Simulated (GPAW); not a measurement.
# Local fields in the dielectric function of BaO (Fm-3m)

Aim: the dielectric function of BaO (Fm-3m), with and without local fields.

Main program and level: GPAW 26.7.0; PBE and many-body steps on it, plane waves.

The database entry behind the starting cell differs from later determinations by our own check (about 0.7 % short), so it need not match the best structure at ambient conditions.

**1. The starting structure**

The structure is cubic, space group Fm-3m (No. 225). Conventional cell: a = 5.500 Å, b = 5.500 Å, c = 5.500 Å, α = 90.00°, β = 90.00°, γ = 90.00°. Nearest to Ba lie 6 O at 2.75 Å. Nearest to O lie 6 Ba at 2.75 Å. Farther neighbours and most contacts between anions are not listed.

Coordinates:

```cif
data_structure
_symmetry_space_group_name_H-M 'Fm-3m'
_symmetry_Int_Tables_number 225
_cell_length_a 5.5000
_cell_length_b 5.5000
_cell_length_c 5.5000
_cell_angle_alpha 90.000
_cell_angle_beta 90.000
_cell_angle_gamma 90.000
_cell_volume 166.38
loop_
_atom_site_label
_atom_site_type_symbol
_atom_site_symmetry_multiplicity
_atom_site_Wyckoff_symbol
_atom_site_fract_x
_atom_site_fract_y
_atom_site_fract_z
_atom_site_occupancy
Ba1 Ba 4 a 0.00000 0.00000 0.00000 1
O1 O 4 b 0.50000 0.00000 0.00000 1
```

The cell and positions come from the Crystallography Open Database and are kept as given unless a step says otherwise. Spin-orbit coupling is left out unless a step names it.

**2. Empty states on the mesh, 10×10×10 mesh, 55 bands**

This step: GPAW 26.7.0; DFT, PBE, plane waves, PAW.

The sums over transitions need many empty states on a uniform mesh; this step solves for them.

File run.py:

```python
import json
import numpy as np
from gpaw.mpi import world
from gpaw import GPAW

calc = GPAW('gs.gpw').fixed_density(kpts={'size': (10, 10, 10), 'gamma': True},
    nbands=64,
    convergence={'bands': 55},
    txt='nscf.txt')
calc.write('full.gpw', mode='all')
res = {}
kpts = calc.get_ibz_k_points()
res['kpts'] = kpts
res['eigenvalues'] = [calc.get_eigenvalues(kpt=k) for k in range(len(kpts))]
res['n_electrons'] = calc.get_number_of_electrons()

if world.rank == 0:
    with open('result.json', 'w') as f:
        json.dump(res, f, default=lambda x: x.tolist())
```

Command:

```
> mpirun -n 4 gpaw python run.py
```

Numbers of over 12 decimals in the logs are rounded to 6 here.

The program printed:

```text
Diagonalizing LCAO Hamiltonian
Converting LCAO to pw mode
convergence criteria:
- Maximum integral of absolute [eigenst]ate change: 4e-08 eV^2 / valence electron
maximum number of iterations: 100

SCF iterations
|iter     |     time |      energy | eigst |  dens |
|iter:   1|  |             | +4.12 |       |
|iter:   2|  |             | +2.88 |       |
|iter:   3|  |             | +1.61 |       |
[...]
|iter:  11|  |             | -6.78 |       |
|iter:  12|  |             | -7.18 |       |
|iter:  13|  |             | -7.59c|       |
SCF steps: 13
  __  _  _
 | _ |_)|_||  |
 |__||  | ||/\| - 26.7.0

Input parameters:
  mode=PW(ecut=600.0),
  convergence={'bands': 55},
  gpts=array([24, 24, 24]),
  kpts=MonkhorstPack(size=(10, 10, 10), gamma=True),
  maxiter=100,
  nbands=64,
  occupations=Occupations(name='fermi-dirac', width=0.001, fixmagmom=False),
  parallel={},
  xc=XC(name='PBE')
# Writing to full.gpw (mode='all')
  [... matrices ...]

timing:  # [seconds]
  Total: 0.046  # ━━━━━━━━━━━━━━━━━━━━━━━━━━━━━━━━━━━━━━━━━━━━━━━━━━━━━━━━━━━
```

Run time: 25 s. Hardware: 4 MPI ranks of Arm Neoverse V2, shared host; peak memory 0.76 GiB.

This step gave:

* gap: 1.921 eV
* k of the valence top: 0.5, 0.5, 0
* k of the conduction bottom: 0.5, 0.5, 0
* least direct gap: 1.921 eV
* k points computed: 47
* lowest point of the top converged band, above the valence top: 49.72 eV

On this mesh the gap is 1.921 eV.

**3. RPA response**

The response function is computed on a frequency grid, with local fields up to the given cutoff.

This step: linear response, RPA, on PBE, plane waves, PAW.

File run.py:

```python
import json
import numpy as np
from gpaw.mpi import world
from gpaw.response.df import DielectricFunction

df = DielectricFunction('full.gpw',
    ecut=50,
    nbands=55,
    eta=0.2,
    frequencies={'type': 'nonlinear', 'domega0': 0.05, 'omega2': 10.0},
    intraband=False,
    txt='df.txt')
res = {'optical': {}, 'eels': []}
for d in 'x':
    y0, y = df.get_dielectric_function(direction=d, xc='RPA', filename=None)
    res['optical'][d] = [y0.real, y0.imag, y.real, y.imag]
res['w'] = df.get_frequencies()
for q_c in [[0.1, 0, 0], [0.2, 0, 0], [0.5, 0, 0], [0.8, 0, 0], [1.2, 0, 0]]:
    res['eels'].append(df.get_eels_spectrum(q_c=q_c, xc='RPA', filename=None))

if world.rank == 0:
    with open('result.json', 'w') as f:
        json.dump(res, f, default=lambda x: x.tolist())
```

Command:

```
> mpirun -n 4 gpaw python run.py
```

The program printed:

```text
Using integrator: PointIntegrator
NonLinearFrequencyDescriptor(from 0.000 to 85.992 eV, 378 points)
Nonperiodic BCs:  [False False False]
Using integrator: PointIntegrator
NonLinearFrequencyDescriptor(from 0.000 to 85.992 eV, 378 points)
Nonperiodic BCs:  [False False False]

Calculating chi0 body with:
    Ground state adapter containing:
    Number of spins: 1
    Number of kpoints: 1000
    Number of irreducible kpoints: 47
    Number of completely occupied states: 8
    Number of partially occupied states: 8
    Occupied states memory: 1.6875 M / cpu

    Linear response parametrization:
    q_c: [0.0, 0.0, 0.0]
    Number of frequency points: 378
    Planewave cutoff: 50.0
    Number of bands: 55
    Number of planewaves: 27
    Broadening (eta): 0.2
    comm.size: 4
    kncomm.size: 4
    blockcomm.size: 1

    Memory estimate of potentially large arrays:
        chi0_wGG: 4.204742 M / cpu
Integrating chi0 body.

Symmetries of q_c:
    Direct symmetries (Uq -> q): 48
    Indirect symmetries (TUq -> q): 0
In total 48 allowed symmetries.

  [... matrices ...]
47 groups of equivalent kpoints. 95.3% reduction.

Integral kind: spectral function

Calculating chi0 optical extensions with:
    Ground state adapter containing:
    Number of spins: 1
    Number of kpoints: 1000
    Number of irreducible kpoints: 47
    Number of completely occupied states: 8
    Number of partially occupied states: 8
    Occupied states memory: 1.6875 M / cpu

    Linear response parametrization:
    Number of frequency points: 378
    Planewave cutoff: 50.0
    Number of bands: 55
    Number of planewaves: 27
    Broadening (eta): 0.2
Integrating chi0 head and wings.

Symmetries of q_c:
    Direct symmetries (Uq -> q): 48
    Indirect symmetries (TUq -> q): 0
In total 48 allowed symmetries.

  [... matrices ...]
47 groups of equivalent kpoints. 95.3% reduction.

Integral kind: spectral function wings

Calculating chi0 body with:
    Ground state adapter containing:
    Number of spins: 1
    Number of kpoints: 1000
    Number of irreducible kpoints: 47
    Number of completely occupied states: 8
    Number of partially occupied states: 8
    Occupied states memory: 1.6875 M / cpu

    Linear response parametrization:
    q_c: [0.1, 0.0, 0.0]
    Number of frequency points: 378
    Planewave cutoff: 50.0
    Number of bands: 55
    Number of planewaves: 30
    Broadening (eta): 0.2
    comm.size: 4
    kncomm.size: 4
    blockcomm.size: 1

    Memory estimate of potentially large arrays:
        chi0_wGG: 5.191040 M / cpu
Integrating chi0 body.

Symmetries of q_c:
    Direct symmetries (Uq -> q): 6
    Indirect symmetries (TUq -> q): 0
In total 6 allowed symmetries.

  [... matrices ...]
220 groups of equivalent kpoints. 78.0% reduction.

Integral kind: spectral function

[... 4 further calls ...]
```

The job ended after 27 s (4 MPI ranks; peak memory 1.1 GiB; 1.8 min of CPU time).

Numbers from this step:

```yaml
eps_at_zero_frequency: 4.079
the_same_without_local_fields: 4.475
```

The static value is 4.08.

RPA, broadening 0.2 eV. ε₂ against photon energy; read off at these points:

```csv
photon energy (eV),"xx, no local fields","xx, local fields"
0.0,0,0
1.0,0.0433,0.0395
2.0,0.254,0.233
3.0,1.02,0.933
4.0,1.12,1.02
5.0,1.83,1.69
6.0,3.31,3.08
7.0,4.46,4.17
7.8,5.80,5.43
8.0,5.45,5.12
9.0,3.85,3.50
10.0,2.24,2.09
11.0,1.07,0.985
12.0,1.12,0.987
13.0,1.50,1.10
14.0,2.45,1.27
15.0,2.86,1.33
15.2,3.09,1.46
16.0,2.61,1.41
17.0,2.89,1.43
18.0,2.62,1.19
18.4,2.95,1.30
19.0,2.49,1.47
20.0,2.10,1.34
21.0,1.52,1.81
21.8,0.918,2.59
22.0,0.850,2.56
23.0,0.685,1.31
24.0,0.556,0.999
25.0,0.414,0.682
26.0,0.336,0.660
27.0,0.260,0.486
28.0,0.252,0.412
29.0,0.229,0.378
30.0,0.193,0.346
31.0,0.217,0.32
32.0,0.205,0.383
33.0,0.198,0.278
34.0,0.203,0.303
35.0,0.198,0.296
36.0,0.164,0.225
37.0,0.122,0.179
38.0,0.0964,0.147
39.0,0.0750,0.0986
```

The loss function, xx has structure finer than the step of the table below, so its rows give means over 1 eV, whole bins alone (the curve runs from 0 to 39.8 eV). Peaks (eV: height): 11.0: 0.924, 26.8: 1.76, 32.2: 1.08.

Optical limit, local fields. The loss function, xx by energy loss; means over each step:

energy loss (eV), loss function, xx and a bar:
```
        1       0.00 
        2       0.01 
        3       0.04 #
        4       0.05 #
        5       0.07 #
        6       0.09 ##
        7       0.14 ##
        8       0.20 ###
        9       0.29 #####
       10       0.50 #########
       11       0.82 ##############
       12       0.40 #######
       13       0.41 #######
       14       0.40 #######
       15       0.35 ######
       16       0.43 ########
       17       0.44 ########
       18       0.44 ########
       19       0.41 #######
       20       0.45 ########
       21       0.35 ######
       22       0.40 #######
       23       0.69 ############
       24       0.99 #################
       25       1.43 #########################
       26       1.52 ###########################
       27       1.72 ##############################
       28       1.64 #############################
       29       1.31 #######################
       30       1.15 ####################
       31       0.88 ###############
       32       1.00 #################
       33       0.84 ###############
       34       0.77 #############
       35       0.78 ##############
       36       0.76 #############
       37       0.57 ##########
       38       0.42 #######
       39       0.26 #####
```

The -Im 1/eps(q) has structure finer than the step of the table below, so its rows give means over 1 eV, whole bins alone (the curve runs from 0 to 39.8 eV). Peaks (eV: height): q = 0.198 1/A 11.0: 0.902, 27.8: 1.72, 32.2: 1.10; q = 0.396 1/A 11.2: 0.858, 27.8: 1.68, 32.2: 1.12; q = 0.989 1/A 11.6: 0.474, 27.8: 1.15, 32.2: 1.08; q = 1.583 1/A 29.8: 0.640, 32.2: 0.750, 35.4: 0.793; q = 2.374 1/A 25.4: 0.283, 34.8: 0.425, 38.6: 0.420.

RPA, local fields; q along the first reciprocal vector. The -Im 1/eps(q) by energy loss; means over each step:

```csv
energy loss (eV),q = 0.198 1/A,q = 0.396 1/A,q = 0.989 1/A,q = 1.583 1/A,q = 2.374 1/A
1,0.00221,0.00188,0.00128,0.00106,3.8e-4
2,0.0111,0.00650,0.00299,0.00354,0.00119
3,0.0364,0.0303,0.00728,0.0163,0.00420
4,0.0467,0.0463,0.0362,0.0342,0.0106
5,0.0655,0.0664,0.0894,0.0569,0.0202
6,0.0885,0.0933,0.101,0.0786,0.0268
7,0.134,0.130,0.132,0.0880,0.0382
8,0.185,0.174,0.151,0.111,0.0555
9,0.305,0.323,0.243,0.130,0.0546
10,0.474,0.437,0.306,0.134,0.0314
11,0.807,0.738,0.413,0.151,0.0276
12,0.398,0.390,0.343,0.196,0.0314
13,0.395,0.363,0.242,0.165,0.0581
14,0.406,0.421,0.325,0.162,0.0838
15,0.354,0.358,0.296,0.175,0.0864
16,0.414,0.381,0.264,0.172,0.106
17,0.435,0.416,0.280,0.174,0.106
18,0.420,0.394,0.309,0.187,0.120
19,0.419,0.432,0.368,0.255,0.131
20,0.444,0.424,0.338,0.253,0.149
21,0.346,0.346,0.307,0.243,0.160
22,0.398,0.399,0.503,0.354,0.195
23,0.702,0.733,0.701,0.486,0.243
24,0.989,0.979,0.851,0.558,0.228
25,1.40,1.31,0.887,0.553,0.236
26,1.48,1.37,0.927,0.576,0.244
27,1.66,1.52,0.997,0.531,0.224
28,1.63,1.56,1.09,0.549,0.213
29,1.31,1.28,0.992,0.592,0.233
30,1.18,1.21,1.03,0.598,0.258
31,0.894,0.919,0.872,0.560,0.253
32,1.02,1.04,1.03,0.711,0.328
33,0.838,0.850,0.863,0.647,0.327
34,0.775,0.788,0.845,0.658,0.369
35,0.788,0.803,0.843,0.758,0.414
36,0.745,0.731,0.772,0.716,0.383
37,0.555,0.550,0.646,0.613,0.362
38,0.428,0.442,0.549,0.636,0.396
39,0.268,0.295,0.499,0.600,0.396
```

**4. ALDA response**

This step: linear response, ALDA, on PBE, plane waves, PAW.

run.py: that of step 3 with these lines changed.

```diff
@@ -14,7 +14,7 @@
 for d in 'x':
-    y0, y = df.get_dielectric_function(direction=d, xc='RPA', filename=None)
+    y0, y = df.get_dielectric_function(direction=d, xc='ALDA', filename=None)
     res['optical'][d] = [y0.real, y0.imag, y.real, y.imag]
 res['w'] = df.get_frequencies()
-for q_c in [[0.1, 0, 0], [0.2, 0, 0], [0.5, 0, 0], [0.8, 0, 0], [1.2, 0, 0]]:
-    res['eels'].append(df.get_eels_spectrum(q_c=q_c, xc='RPA', filename=None))
+for q_c in [[0.5, 0, 0]]:
+    res['eels'].append(df.get_eels_spectrum(q_c=q_c, xc='ALDA', filename=None))
```

Command:

```
> mpirun -n 4 gpaw python run.py
```

The program printed:

```text
Using integrator: PointIntegrator
NonLinearFrequencyDescriptor(from 0.000 to 85.992 eV, 378 points)
Nonperiodic BCs:  [False False False]
Using integrator: PointIntegrator
NonLinearFrequencyDescriptor(from 0.000 to 85.992 eV, 378 points)
Nonperiodic BCs:  [False False False]

Calculating chi0 body with:
    Ground state adapter containing:
    Number of spins: 1
    Number of kpoints: 1000
    Number of irreducible kpoints: 47
    Number of completely occupied states: 8
    Number of partially occupied states: 8
    Occupied states memory: 1.6875 M / cpu

    Linear response parametrization:
    q_c: [0.0, 0.0, 0.0]
    Number of frequency points: 378
    Planewave cutoff: 50.0
    Number of bands: 55
    Number of planewaves: 27
    Broadening (eta): 0.2
    comm.size: 4
    kncomm.size: 4
    blockcomm.size: 1

    Memory estimate of potentially large arrays:
        chi0_wGG: 4.204742 M / cpu
Integrating chi0 body.

Symmetries of q_c:
    Direct symmetries (Uq -> q): 48
    Indirect symmetries (TUq -> q): 0
In total 48 allowed symmetries.

  [... matrices ...]
47 groups of equivalent kpoints. 95.3% reduction.

Integral kind: spectral function

Calculating chi0 optical extensions with:
    Ground state adapter containing:
    Number of spins: 1
    Number of kpoints: 1000
    Number of irreducible kpoints: 47
    Number of completely occupied states: 8
    Number of partially occupied states: 8
    Occupied states memory: 1.6875 M / cpu

    Linear response parametrization:
    Number of frequency points: 378
    Planewave cutoff: 50.0
    Number of bands: 55
    Number of planewaves: 27
    Broadening (eta): 0.2
Integrating chi0 head and wings.

Symmetries of q_c:
    Direct symmetries (Uq -> q): 48
    Indirect symmetries (TUq -> q): 0
[...]
(0,0)   1.00000000  0.99998357  yes
      (1,-1)  0.00000000  0.00000000  yes
      (1,0)   0.00000000  0.00000000  yes
[...]
In total: 1.000000 of the surface norm square is covered on average
      In total: 1.000000 of the surface norm square could be covered on average

    RSHE of atom 1
      (l,m)   max weight  avg weight  included
[...]
In total: 1.000000 of the surface norm square is covered on average
      In total: 1.000000 of the surface norm square could be covered on average

  [... matrices ...]

Calculating chi0 body with:
    Ground state adapter containing:
    Number of spins: 1
    Number of kpoints: 1000
    Number of irreducible kpoints: 47
    Number of completely occupied states: 8
    Number of partially occupied states: 8
    Occupied states memory: 1.6875 M / cpu

    Linear response parametrization:
    q_c: [0.5, 0.0, 0.0]
    Number of frequency points: 378
    Planewave cutoff: 50.0
    Number of bands: 55
    Number of planewaves: 34
    Broadening (eta): 0.2
    comm.size: 4
    kncomm.size: 4
    blockcomm.size: 1

    Memory estimate of potentially large arrays:
        chi0_wGG: 6.667603 M / cpu
Integrating chi0 body.

Symmetries of q_c:
    Direct symmetries (Uq -> q): 12
    Indirect symmetries (TUq -> q): 0
In total 12 allowed symmetries.

  [... matrices ...]
116 groups of equivalent kpoints. 88.4% reduction.

Integral kind: spectral function

Calculating ALDA kernel
Calculating f(G)
    Calculating PAW corrections

    RSHE of atom 0
      (l,m)   max weight  avg weight  included
[...]
[... further lines of this kind ...]
      In total: 1.000000 of the surface norm square is covered on average
      In total: 1.000000 of the surface norm square could be covered on average

    RSHE of atom 1
      (l,m)   max weight  avg weight  included
[...]
(4,-2)  0.00000000  0.00000000  yes
      (4,-1)  0.00000000  0.00000000  yes
      In total: 1.000000 of the surface norm square is covered on average
      In total: 1.000000 of the surface norm square could be covered on average
```

Elapsed: 8.5 s, on 4 MPI ranks; peak memory 1.1 GiB; 33 s of CPU time.

Numbers from this step:

```yaml
eps_at_zero_frequency: 4.199
the_same_without_local_fields: 4.475
```

The static value is 4.20.

**5. RPA response, local-field cutoff (10×10×10 mesh, 55 bands, screening to 15 eV, broadening 0.2 eV)**

This step: linear response, RPA, on PBE, plane waves, PAW.

run.py: that of step 4 with these lines changed.

```diff
@@ -6,3 +6,3 @@
 df = DielectricFunction('full.gpw',
-    ecut=50,
+    ecut=15,
     nbands=55,
@@ -14,3 +14,3 @@
 for d in 'x':
-    y0, y = df.get_dielectric_function(direction=d, xc='ALDA', filename=None)
+    y0, y = df.get_dielectric_function(direction=d, xc='RPA', filename=None)
     res['optical'][d] = [y0.real, y0.imag, y.real, y.imag]
@@ -18,3 +18,3 @@
 for q_c in [[0.5, 0, 0]]:
-    res['eels'].append(df.get_eels_spectrum(q_c=q_c, xc='ALDA', filename=None))
+    res['eels'].append(df.get_eels_spectrum(q_c=q_c, xc='RPA', filename=None))
```

Command:

```
> mpirun -n 4 gpaw python run.py
```

The program printed:

```text
Using integrator: PointIntegrator
NonLinearFrequencyDescriptor(from 0.000 to 85.992 eV, 378 points)
Nonperiodic BCs:  [False False False]
Using integrator: PointIntegrator
NonLinearFrequencyDescriptor(from 0.000 to 85.992 eV, 378 points)
Nonperiodic BCs:  [False False False]

Calculating chi0 body with:
    Ground state adapter containing:
    Number of spins: 1
    Number of kpoints: 1000
    Number of irreducible kpoints: 47
    Number of completely occupied states: 8
    Number of partially occupied states: 8
    Occupied states memory: 1.6875 M / cpu

    Linear response parametrization:
    q_c: [0.0, 0.0, 0.0]
    Number of frequency points: 378
    Planewave cutoff: 15.0
    Number of bands: 55
    Number of planewaves: 9
    Broadening (eta): 0.2
    comm.size: 4
    kncomm.size: 4
    blockcomm.size: 1

    Memory estimate of potentially large arrays:
        chi0_wGG: 0.467194 M / cpu
Integrating chi0 body.

Symmetries of q_c:
    Direct symmetries (Uq -> q): 48
    Indirect symmetries (TUq -> q): 0
In total 48 allowed symmetries.

  [... matrices ...]
47 groups of equivalent kpoints. 95.3% reduction.

Integral kind: spectral function

Calculating chi0 optical extensions with:
    Ground state adapter containing:
    Number of spins: 1
    Number of kpoints: 1000
    Number of irreducible kpoints: 47
    Number of completely occupied states: 8
    Number of partially occupied states: 8
    Occupied states memory: 1.6875 M / cpu

    Linear response parametrization:
    Number of frequency points: 378
    Planewave cutoff: 15.0
    Number of bands: 55
    Number of planewaves: 9
    Broadening (eta): 0.2
Integrating chi0 head and wings.

Symmetries of q_c:
    Direct symmetries (Uq -> q): 48
    Indirect symmetries (TUq -> q): 0
In total 48 allowed symmetries.

  [... matrices ...]
47 groups of equivalent kpoints. 95.3% reduction.

Integral kind: spectral function wings

Calculating chi0 body with:
    Ground state adapter containing:
    Number of spins: 1
    Number of kpoints: 1000
    Number of irreducible kpoints: 47
    Number of completely occupied states: 8
    Number of partially occupied states: 8
    Occupied states memory: 1.6875 M / cpu

    Linear response parametrization:
    q_c: [0.5, 0.0, 0.0]
    Number of frequency points: 378
    Planewave cutoff: 15.0
    Number of bands: 55
    Number of planewaves: 8
    Broadening (eta): 0.2
    comm.size: 4
    kncomm.size: 4
    blockcomm.size: 1

    Memory estimate of potentially large arrays:
        chi0_wGG: 0.369140625 M / cpu
Integrating chi0 body.

Symmetries of q_c:
    Direct symmetries (Uq -> q): 12
    Indirect symmetries (TUq -> q): 0
In total 12 allowed symmetries.

  [... matrices ...]
116 groups of equivalent kpoints. 88.4% reduction.

Integral kind: spectral function
```

Run time: 8.1 s. Hardware: 4 MPI ranks; peak memory 1 GiB; 31 s of CPU time.

Numbers from this step:

```
ε at zero frequency           : 4.473
the same without local fields : 4.475
```

The static value is 4.47.

(Continued in part 2 of 2.)

[Paths, hosts, dates, memory and timing lines, banners, echoed tables and standing remarks are left out of the program output.]

[Logs are printed without paths, hosts, clocks, repeated set-up lines and the standing remarks that a program may print on its own settings, such as how far it seeks lower states.]

[Runs of the session that timed out or met a known fault of the program may be left out.]

[Hosts, paths, dates, database ids (printed as entryN), source tags and the programs' standing remarks are cut or masked in the printed files.]
